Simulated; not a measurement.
## YbH2 (Fm-3m): from the cell to its phonons

Wanted: phonon frequencies of YbH2 (Fm-3m) and what follows from them.

Program: an electronic-structure code. Level of theory: DFT PBEsol, scalar-relativistic, plane waves, PAW. Results are calculated unless marked as measured.

Most raw output is cut from this account.

### Step 1. The structure

Symmetry: Fm-3m, No. 225, cubic system. The conventional cell has a = 5.260 Å, b = 5.260 Å, c = 5.260 Å, α = 90.00°, β = 90.00°, γ = 90.00°. Yb has 8 H at 2.28 Å nearest. Nearest to H lie 4 Yb at 2.28 Å. Farther neighbours are not listed.

### Step 2. Bringing the structure to rest

The cell and atoms are relaxed, since residual forces and stress would shift the frequencies.

File input.yaml:

```yaml
crystal:
  lattice:
    - [0.0, 2.63, 2.63]
    - [2.63, 0.0, 2.63]
    - [2.63, 2.63, 0.0]
  atoms:
    - { symbol: Yb, position: [0.0, 0.0, 0.0] }
    - { symbol: H, position: [0.25, 0.25, 0.25] }
    - { symbol: H, position: [0.75, 0.75, 0.75] }
kpoints:
  mp_grid: { grid: [14, 14, 14] }
hamiltonian:
  xc: pbesol
scf:
  occupations: { method: gaussian, width: 0.1 }
output:
  forces: true
  stress: true
  eigenvalues: true
  write_density: true
  write_potential: true
  elf: true
  volumetric_format: npy
relax:
  adjacent_minimum: "off"
  f_tol: 0.005
  max_steps: 80
  cell: { stress_tol: 0.05 }
```

Launch:

```
$ dft run input.yaml --threads 8 --pin off --max-ram 14336MiB --backend cpu --events-out ev --progress --plain --runs-dir out
```

Wall time 4 s (8 threads of Intel Xeon Platinum 8488C (Sapphire Rapids), shared host); peak memory 0.51 GiB; 24 s of CPU time.

The steps of the relaxation:

| step | energy less that of the first step (eV) | largest force component (eV/Å) | pressure (GPa) | volume (Å³) |
| --- | --- | --- | --- | --- |
| 1 | 0.0000 | 0.0000 | -3.22 | 36.38 |
| 2 | -0.0026 | 0.0000 | 3.97 | 32.37 |
| 3 | -0.0234 | 0.0000 | -0.32 | 34.47 |
| 4 | -0.0237 | 0.0000 | -0.01 | 34.29 |
| 5* | -0.0223 | 0.0000 | -0.04 | 34.29 |

Relaxation steps marked * repeat the geometry before them on a plane-wave basis chosen anew for their cell, so energy and pressure can jump there. Relaxation step 2 was tried and not accepted.

Forces are held to the 48 operations that the run works with; a distortion that breaks them can't arise in this run.

```
conventional cell, symmetrised  before  after  change
                         a (Å)   5.260  5.157  -2.0 %
                         b (Å)   5.260  5.157  -2.0 %
                         c (Å)   5.260  5.157  -2.0 %
              volume (Å³/atom)   12.13  11.43  -5.7 %
```

The relaxed structure:

```cif
data_structure
_symmetry_space_group_name_H-M 'P 1'
_symmetry_Int_Tables_number 1
_cell_length_a 3.6468
_cell_length_b 3.6468
_cell_length_c 3.6468
_cell_angle_alpha 60.000
_cell_angle_beta 60.000
_cell_angle_gamma 60.000
_cell_volume 34.29
loop_
_atom_site_label
_atom_site_type_symbol
_atom_site_fract_x
_atom_site_fract_y
_atom_site_fract_z
_atom_site_occupancy
Yb1 Yb 0.00000 0.00000 0.00000 1
H2 H 0.25000 0.25000 0.25000 1
H3 H 0.75000 0.75000 0.75000 1
```

This step gave:

* pressure: -0.04461 GPa
* volume per atom: 11.43 Å³
* gap on the k-mesh: 0 eV

Electrostatic potential energy in the ac plane of a cell with a along [110], b along [-110] and c along [001] of the cube at fractional y = 0.500, with atoms of Yb and H within 0.2 Å of it. With pseudopotentials it is smooth inside the atoms' cores, unlike the true potential.

Values in eV, 8 rows by 16 columns, each cell a mean:
```
 12  13  14  14  14  14  13  13  12  13  14  14  14  14  13  13
-14  10  12  11  11  12  12  -3 -14  10  12  11  11  12  12  -3
 -3   9   3  -9 -12  -2   8   3  -3   9   3  -9 -12  -2   8   3
 12   6 -18 -43 -46 -29   0  11  12   6 -18 -43 -46 -29   0  11
 12   7 -13 -37 -41 -23   2  11  12   7 -13 -37 -41 -23   2  11
-14   9   7  -1  -3   4  10  -3 -14   9   7  -1  -3   4  10  -3
 -2  12  13  13  12  13  13   4  -2  12  13  13  12  13  13   4
 13  13  14  14  14  14  13  13  13  13  14  14  14  14  13  13
```
Columns run along a (7.3 Å; values clipped at the 3rd and 97th percentile), rows up along c (5.2 Å), edges of the conventional cell, whose origin can differ from the input's. Atoms in or near the plane, at fractional coordinates: Yb at (0.25, 0.50), Yb at (0.75, 0.50), H at (0.00, 0.75), H at (0.50, 0.75), H at (0.00, 0.25), H at (0.50, 0.25).

Valence density in the ac plane of a cell with a along [110], b along [-110] and c along [001] of the cube at fractional y = 0.500, with atoms of Yb and H within 0.2 Å of it. It is the smooth field of the valence electrons, not physical close to the nuclei.

Ten steps, logarithmic in the rise over the least value, from '_' (0 e/Å³) to '@' (33 e/Å³), each cell a mean:
```
________________________________________
..________________....________________..
::..____________..::::..____________..::
--::____________..::--::____________..::
::....::--==::......::....::--==::......
____..==####**::..______..==####**::..__
____::**@@@@%%==..______::**@@@@%%==..__
____::++%%@@##--..______::++%%@@##--..__
......--++**==::..........--++**==::....
::......::::......::::......::::......::
--::____________..::--::____________..::
::..______________..::..______________..
________________________________________
________________________________________
```
Columns run along a (7.3 Å), rows up along c (5.2 Å), edges of the conventional cell, whose origin can differ from the input's. Atoms in or near the plane, at fractional coordinates: Yb at (0.25, 0.50), Yb at (0.75, 0.50), H at (0.00, 0.75), H at (0.50, 0.75), H at (0.00, 0.25), H at (0.50, 0.25).

ELF in the ac plane of a cell with a along [110], b along [-110] and c along [001] of the cube at fractional y = 0.500, with atoms of Yb and H within 0.2 Å of it. It is the smooth field of the valence electrons, not physical close to the nuclei.

Ten even steps from '_' (0.06) to '@' (1.00), each cell a mean:
```
--::..............::--::..............::
%%##==..____..::**%%%%##==..____..::**%%
@@@@**..______--%%@@@@@@**..______--%%@@
@@@@==________::##@@@@@@==________::##@@
@@**..::==++--..==%%@@**..::==++--..==%%
++::..++####**--..==++::..++####**--..==
..__--####**##++..__..__--####**##++..__
::..::**######==__..::..::**######==__..
%%==..==**##++::::**%%==..==**##++::::**
@@%%--..::::....**@@@@%%--..::::....**@@
@@@@++..______::%%@@@@@@++..______::%%@@
@@@@++..______--##@@@@@@++..______--##@@
**++::..____..::==++**++::..____..::==++
......__......__..........__......__....
```
Columns run along a (7.3 Å), rows up along c (5.2 Å), edges of the conventional cell, whose origin can differ from the input's. Atoms in or near the plane, at fractional coordinates: Yb at (0.25, 0.50), Yb at (0.75, 0.50), H at (0.00, 0.75), H at (0.50, 0.75), H at (0.00, 0.25), H at (0.50, 0.25).

In this step the volume went from 12.13 to 11.43 Å³/atom.

### Step 3. Tight relaxation

Phonons need a cell at rest on their own settings, so the relaxation is repeated with tight tolerances on forces and stress on the k mesh and occupations of the first response run.

File input.yaml:

```yaml
crystal:
  lattice:
    - [0.0, 2.5786838571, 2.5786838571]
    - [2.5786838571, 0.0, 2.5786838571]
    - [2.5786838571, 2.5786838571, 0.0]
  atoms:
    - { symbol: Yb, position: [0.0, 0.0, 0.0] }
    - { symbol: H, position: [0.25, 0.25, 0.25] }
    - { symbol: H, position: [0.75, 0.75, 0.75] }
kpoints:
  mp_grid: { grid: [16, 16, 16] }
hamiltonian:
  xc: pbesol
scf:
  occupations: { method: methfessel_paxton, width: 0.2 }
output:
  forces: true
  stress: true
  eigenvalues: true
relax:
  adjacent_minimum: "off"
  f_tol: 0.001
  max_steps: 60
  cell: { stress_tol: 0.01 }
```

Wall time 3.9 s (8 threads); peak memory 0.49 GiB; 23 s of CPU time.

Relaxation path:

| step | energy less that of the first step (eV) | largest force component (eV/Å) | pressure (GPa) | volume (Å³) |
| --- | --- | --- | --- | --- |
| 1 | 0.0000 | 0.0000 | -0.41 | 34.29 |
| 2 | -0.0003 | 0.0000 | 0.47 | 33.81 |
| 3 | -0.0005 | 0.0000 | 0.00 | 34.07 |
| 4* | -0.0003 | 0.0000 | -0.01 | 34.07 |

Relaxation steps marked * repeat the geometry before them on a plane-wave basis chosen anew for their cell, so energy and pressure can jump there. Relaxation step 2 was tried and not accepted.

The run keeps the 48 symmetry operations that it works with, so distortions that break them were not tested.

```
conventional cell, symmetrised  before  after  change
                         a (Å)   5.157  5.146  -0.2 %
                         b (Å)   5.157  5.146  -0.2 %
                         c (Å)   5.157  5.146  -0.2 %
              volume (Å³/atom)   11.43  11.36  -0.7 %
```

The relaxed structure:

```xyz
3
Lattice="0.0000 2.5729 2.5729 2.5729 0.0000 2.5729 2.5729 2.5729 0.0000" Properties=species:S:1:pos:R:3 pbc="T T T"
Yb    0.0000    0.0000    0.0000
H     1.2865    1.2865    1.2865
H     3.8594    3.8594    3.8594
```

This step gave:

* pressure: -0.008984 GPa
* volume per atom: 11.36 Å³

The forces vanish by symmetry and the pressure is -0.009 GPa, within the tolerances set. The cell now holds 11.36 Å³/atom.

### Step 4. Linear response at the zone centre

The zone centre comes first: it holds the modes that light can see, as far as symmetry allows. No field response is asked, since the mesh shows no gap.

input.yaml, the sections that differ from step 3:

```yaml
crystal:
  lattice:
    - [0.0, 2.5729374284, 2.5729374284]
    - [2.5729374284, 0.0, 2.5729374284]
    - [2.5729374284, 2.5729374284, 0.0]
  atoms:
    - { symbol: Yb, position: [0.0, 0.0, 0.0] }
    - { symbol: H, position: [0.25, 0.25, 0.25] }
    - { symbol: H, position: [0.75, 0.75, 0.75] }
output:
  eigenvalues: true
phonons:
  method: dfpt
# kpoints, hamiltonian, scf: as in step 3
# relax: removed
```

It took 9.4 s on 8 threads; peak memory 0.95 GiB; 58 s of CPU time.

Numbers from this step:

```
sum-rule residual before enforcement                    : 9.42e-6 eV/Å²
point group                                             : m-3m
highest optical mode at the zone centre (no LO-TO term) : 1080 cm⁻¹
lowest optical zone-centre mode                         : 882.6 cm⁻¹
```

Patterns of degenerate modes are one choice out of their space. Modes at Γ, with each element's share of the kinetic energy:

```
mode  frequency (cm⁻¹)  symmetry  Yb %  H %
   1               0.0  acoustic    99    1
   2               0.0  acoustic    99    1
   3               0.0  acoustic    99    1
   4             882.6       T1u     1   99
   5             882.6       T1u     1   99
   6             882.6       T1u     1   99
   7            1079.8       T2g     0  100
   8            1079.8       T2g     0  100
   9            1079.8       T2g     0  100
```

Displacements in mode 4 (882.6 cm⁻¹), the largest set to 1:
```
Yb1  0.00  0.00 -0.01
H2   0.00 -0.01  1.00
H3   0.00 -0.01  1.00
```

Displacements in mode 8 (1079.8 cm⁻¹), the largest set to 1:
```
Yb1  0.00  0.00  0.00
H2  -0.15 -0.56 -1.00
H3   0.15  0.56  1.00
```

Before it was imposed, the acoustic sum rule was missed by 9.4e-6 eV/Å². Small misses are needed for a sound result but don't prove that mesh and cutoff are converged. The lowest optical mode is real, 883 cm⁻¹.

### Step 5. Phonons on a q mesh

Stability and thermal properties need the whole zone. Linear response on a 4×4×4 q mesh gives force constants as far as a supercell of that size would.

input.yaml, as its differences from that of step 4:

```diff
@@ -19 +19,8 @@
   method: dfpt
+  qmesh: [4, 4, 4]
+  temperatures: { t_max: 1000, t_step: 50 }
+  qpath:
+    path:
+      - [[0.0, 0.0, 0.0], [0.5, 0.0, 0.5], [0.625, 0.25, 0.625]]
+      - [[0.375, 0.375, 0.75], [0.0, 0.0, 0.0], [0.5, 0.5, 0.5], [0.5, 0.25, 0.75], [0.5, 0.0, 0.5]]
+    npoints: 10
```

It took 4 min on 8 threads; peak memory 5.7 GiB; 29 min of CPU time.

This step gave:

| Quantity | Value |
| --- | --- |
| sum-rule residual before enforcement | 1.14e-5 eV/Å² |
| lowest frequency on the path | 0 cm⁻¹ |
| highest frequency on the path or at a solved wavevector | 1082 cm⁻¹ |
| mean frequency | 675 cm⁻¹ |
| Debye temperature (second moment) | 1472 K |
| logarithmic mean frequency | 436.4 cm⁻¹ |
| lowest mode on the q mesh (acoustic modes at Γ apart) | 53 cm⁻¹ |
| zero-point energy per atom | 125.5 meV |
| heat capacity at 300 K | 11.76 J/(mol atoms K) |
| vibrational entropy at 300 K | 16.37 J/(mol atoms K) |
| edges of the widest gap between branches, on path and mesh | 138.5, 756.9 cm⁻¹ |

Frequencies (cm⁻¹) solved at each irreducible wavevector; negative means imaginary. Frequencies by wavevector, by row:

```csv
q in reciprocal lattice units,star,mode 1,mode 2,mode 3,mode 4,mode 5,mode 6,mode 7,mode 8,mode 9
0 0 0,1,0,0,0,882.6,882.6,882.6,1080,1080,1080
0 0 0.25,8,53,53,89.6,898.8,898.8,922.8,1031,1053,1053
0 0 -0.5,4,72.4,72.4,124.6,934.6,934.6,972.8,979,1015,1015
0 0.25 0.25,6,70.3,70.3,95.7,888.8,888.8,974.2,987.1,1051,1051
0 0.25 -0.5,24,86.2,96.9,123.2,865,914.3,920.8,1014,1018,1043
0 0.25 -0.25,12,73.3,97.5,108.2,865.6,957.1,959.7,992.8,998.5,1046
0 -0.5 -0.5,3,98.7,98.7,138.5,756.9,908.5,908.5,1009,1009,1082
0.25 -0.5 -0.25,6,88.5,120.8,120.8,851.2,853.3,970.8,970.8,1037,1041
```

Interpolated from a 4×4×4 q mesh. Phonon branches along the path, in cm⁻¹:

```
    point  branch 1  branch 2  branch 3  branch 4  branch 5  branch 6  branch 7  branch 8  branch 9
        Γ         0         0         0       883       883       883      1080      1080      1080
  halfway        70        70        96       889       889       974       987      1051      1051
        X        99        99       138       757       908       908      1009      1009      1082
  halfway        97       101       136       775       907       915      1006      1010      1076
        U        92       107       128       814       907       933       998      1013      1061
jump to K        92       107       128       814       907       933       998      1013      1061
  halfway        60        76        96       874       926       958      1002      1032      1053
        Γ         0         0         0       883       883       883      1080      1080      1080
  halfway        53        53        90       899       899       923      1031      1053      1053
        L        72        72       125       935       935       973       979      1015      1015
  halfway        82        99       122       878       911       956       992      1023      1033
        W        88       121       121       851       853       971       971      1037      1041
  halfway        94       106       134       790       894       929      1000      1015      1069
        X        99        99       138       757       908       908      1009      1009      1082
```

The phonon density of states has structure finer than the step of the table below, so its rows give means over 50 cm⁻¹, whole bins alone (the curve runs from 5 to 1085 cm⁻¹). Peaks (cm⁻¹: height): 85.0: 0.0566, 885.0: 0.0350, 1015.0: 0.0459.

Tetrahedra on a 24×24×24 mesh, mean over bins of 10 cm-1. Interpolated from a 4×4×4 q mesh. Table of phonon density of states by wavenumber; means over each step:

wavenumber (cm⁻¹), phonon density of states (1/cm⁻¹/cell) and a bar:
```
       50     0.0127 #########
      100     0.0417 ##############################
      150     0.0053 ####
      200     0.0000 
      250     0.0000 
      300     0.0000 
      350     0.0000 
      400     0.0000 
      450     0.0000 
      500     0.0000 
      550     0.0000 
      600     0.0000 
      650     0.0000 
      700     0.0000 
      750     0.0002 
      800     0.0020 #
      850     0.0082 ######
      900     0.0289 #####################
      950     0.0203 ###############
     1000     0.0302 ######################
     1050     0.0294 #####################
```

The partial phonon density of states has structure finer than the step of the table below, so its rows give means over 50 cm⁻¹, whole bins alone (the curve runs from -10 to 1124 cm⁻¹). Peaks (cm⁻¹: height): H 895.6: 0.0315, 1024.0: 0.0430; Yb 82.7: 0.0478.

Phonopy on the run's constants, 19x19x19 mesh, Gaussian sigma 8.1 cm-1. Interpolated from a 4×4×4 q mesh. Table of partial phonon density of states by wavenumber; means over each step; values in 1/cm⁻¹/cell:

```
wavenumber (cm⁻¹)        H       Yb
               50   9.4e-5   0.0134
              100   1.3e-4   0.0403
              150   3.9e-6  0.00570
              200        0        0
              250        0        0
              300        0        0
              350        0        0
              400        0        0
              450        0        0
              500        0        0
              550        0        0
              600        0        0
              650        0        0
              700        0        0
              750   2.5e-4        0
              800  0.00204        0
              850  0.00875   2.0e-5
              900   0.0281   1.1e-4
              950   0.0204   4.4e-5
             1000   0.0299   3.5e-5
             1050   0.0292   2.2e-5
```

Harmonic thermodynamic functions per atom, from the density of states. Interpolated from a 4×4×4 q mesh. Thermodynamic functions, by row:

| T (K) | F_vib (meV/atom) | S (J/mol-atom/K) | C_V (J/mol-atom/K) |
| --- | --- | --- | --- |
| 0 | 125.5 | 0 | 0 |
| 50 | 125.1 | 2.6 | 4.762 |
| 100 | 122.6 | 6.834 | 7.144 |
| 200 | 112.5 | 12.28 | 8.812 |
| 300 | 97.6 | 16.37 | 11.76 |
| 400 | 78.64 | 20.19 | 14.88 |
| 500 | 55.82 | 23.79 | 17.33 |
| 600 | 29.42 | 27.12 | 19.11 |
| 700 | -0.29 | 30.16 | 20.38 |
| 800 | -33.02 | 32.95 | 21.3 |
| 900 | -68.51 | 35.5 | 21.97 |
| 1000 | -106.5 | 37.84 | 22.49 |

Harmonic mean-square displacement, third of the trace. Interpolated from a 4×4×4 q mesh. Mean square displacements, by row:

```csv
T (K),Yb1 U_eq (Å²),H2 U_eq (Å²),H3 U_eq (Å²)
0,0.00114,0.01782,0.01782
100,0.00237,0.01852,0.01852
300,0.00651,0.02099,0.02099
600,0.01289,0.02776,0.02776
```

Symmetry leaves 8 wavevectors to solve. The lowest mode among them, the acoustic zeros apart, lies at q = (0, 0, 0.25) and is real, 53.0 cm⁻¹.

### Step 6. Summary of results

```
space group after relaxation (within 0.01 Å)            : Fm-3m
volume per atom                                         : 11.4 Å³
electronic character                                    : no gap on this mesh
highest optical mode at the zone centre (no LO-TO term) : 1080 cm⁻¹
lowest optical zone-centre mode                         : 883 cm⁻¹
lowest mode on the q mesh (acoustic modes at Γ apart)   : 53.0 cm⁻¹
highest frequency on the path or at a solved wavevector : 1082 cm⁻¹
zero-point energy per atom                              : 126 meV
heat capacity at 300 K                                  : 11.8 J/(mol atoms K)
vibrational entropy at 300 K                            : 16.4 J/(mol atoms K)
Debye temperature (second moment)                       : 1472 K
imaginary modes on the 4×4×4 q mesh                     : none
```

What this shows: The structure is a minimum as far as tested: no mode is imaginary at the 8 irreducible wavevectors of the 4×4×4 mesh, and the softest away from the acoustic zeros lies at 53 cm⁻¹. The optical modes at Γ span 883 to 1080 cm⁻¹. The highest mode in this list at Γ, 1079.8 cm⁻¹, is mostly motion of H (100 % of the kinetic energy). On the path and the mesh, the widest gap between branches runs from 138 to 757 cm⁻¹. With no gap, or one that is small against the smearing, the frequencies hang on the k mesh and the smearing, most of all near Kohn anomalies. The phonon runs are without spin polarisation, although Yb often carries a moment. The 4f shell is treated without a U, so valence and screening may be off. Spin-orbit coupling is left out, which can matter for the heavy elements here. These are harmonic frequencies at zero temperature: anharmonic shifts, linewidths and thermal expansion are left out.

[Logs are printed without paths, hosts, clocks, repeated set-up lines and the standing remarks that a program may print on its own settings, such as how far it seeks lower states.]

[Hosts, paths, dates, database ids (printed as entryN), source tags and the programs' standing remarks are cut or masked in the printed files.]
